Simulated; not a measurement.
## RbNO3, mode at Γ of 49.1i cm⁻¹, pattern of space group no. 146: energy from the parent against largest atomic shift, fitted and tested on a withheld row

System: RbNO3, mode at Γ of 49.1i cm⁻¹, pattern of space group no. 146, 1 Rb, 1 N and 3 O in the cell. Cell as run: a = 4.793, b = 4.793, c = 4.793 Å, angles 73.5, 73.5, 73.5°, 5 atoms. From the study “RbNO3 (R32): following an unstable mode”.

Method: DFT PBEsol, scalar-relativistic, plane waves, norm-conserving pseudopotentials. Settings shared by all rows: cutoff 1142.88 eV, 6×6×6 k-mesh. How so shallow a well moves with the k mesh was not tested. Each path keeps the symmetry of its pattern, so a lower phase may lie along a pattern not tried.

The table, with one value held back:

| largest atomic shift (Å) | energy from the parent (meV/atom) |
| --- | --- |
| 0 | 0.00 |
| 0.04 | -0.08 |
| 0.08 | -0.24 |
| 0.14 | ? |
| 0.22 | 2.34 |
| 0.32 | 15.16 |

Q: Choose a law, fit it, and give the withheld energy from the parent (largest atomic shift = 0.14 Å).

**Law.** Measured from the parent, where it is zero, the energy is expanded in even powers of the amplitude, as for a mode whose two signs are alike. In symbols, E = c2 u² + c4 u⁴ + c6 u⁶, with energy from the parent in meV/atom.

**Fit.** Least squares on 4 rows gives c2 = -51.4038, c4 = 2162.46 and c6 = -2096.64.

| largest atomic shift (Å) | computed | fit | computed − fit |
| --- | --- | --- | --- |
| 0.04 | -0.08 | -0.077 | -0.003 |
| 0.08 | -0.24 | -0.241 | 0.001 |
| 0.22 | 2.34 | 2.340 | 0.000 |
| 0.32 | 15.16 | 15.160 | 0.000 |

The quadratic term is negative, so the parent is unstable along this mode; the fit's minimum lies at u = 0.11 Å, 0.309 meV/atom down.

**Prediction.** At largest atomic shift = 0.14 Å the law predicts -0.193 meV/atom. The computed value is -0.19 meV/atom, within one unit of its last digit of the prediction. The row lies between fitted rows, so this is an interpolation.

Wall times in the study that this comes from, which may hold more runs than are used here (PBEsol, RbNO3, 5 atoms, k-mesh 6×6×6, cutoff 1142.9 eV), all on 4 threads of Arm Neoverse N1, shared host:

| run | runs | wall time |
| --- | --- | --- |
| SCF | 7 | 14 to 25 s each |
| cell relaxation | 3 | 72 to 97 s each |
| DFPT phonons and Raman tensors | 1 | 18 min |

[Hosts, paths, dates, database ids (printed as entryN), source tags and the programs' standing remarks are cut or masked in the printed files.]
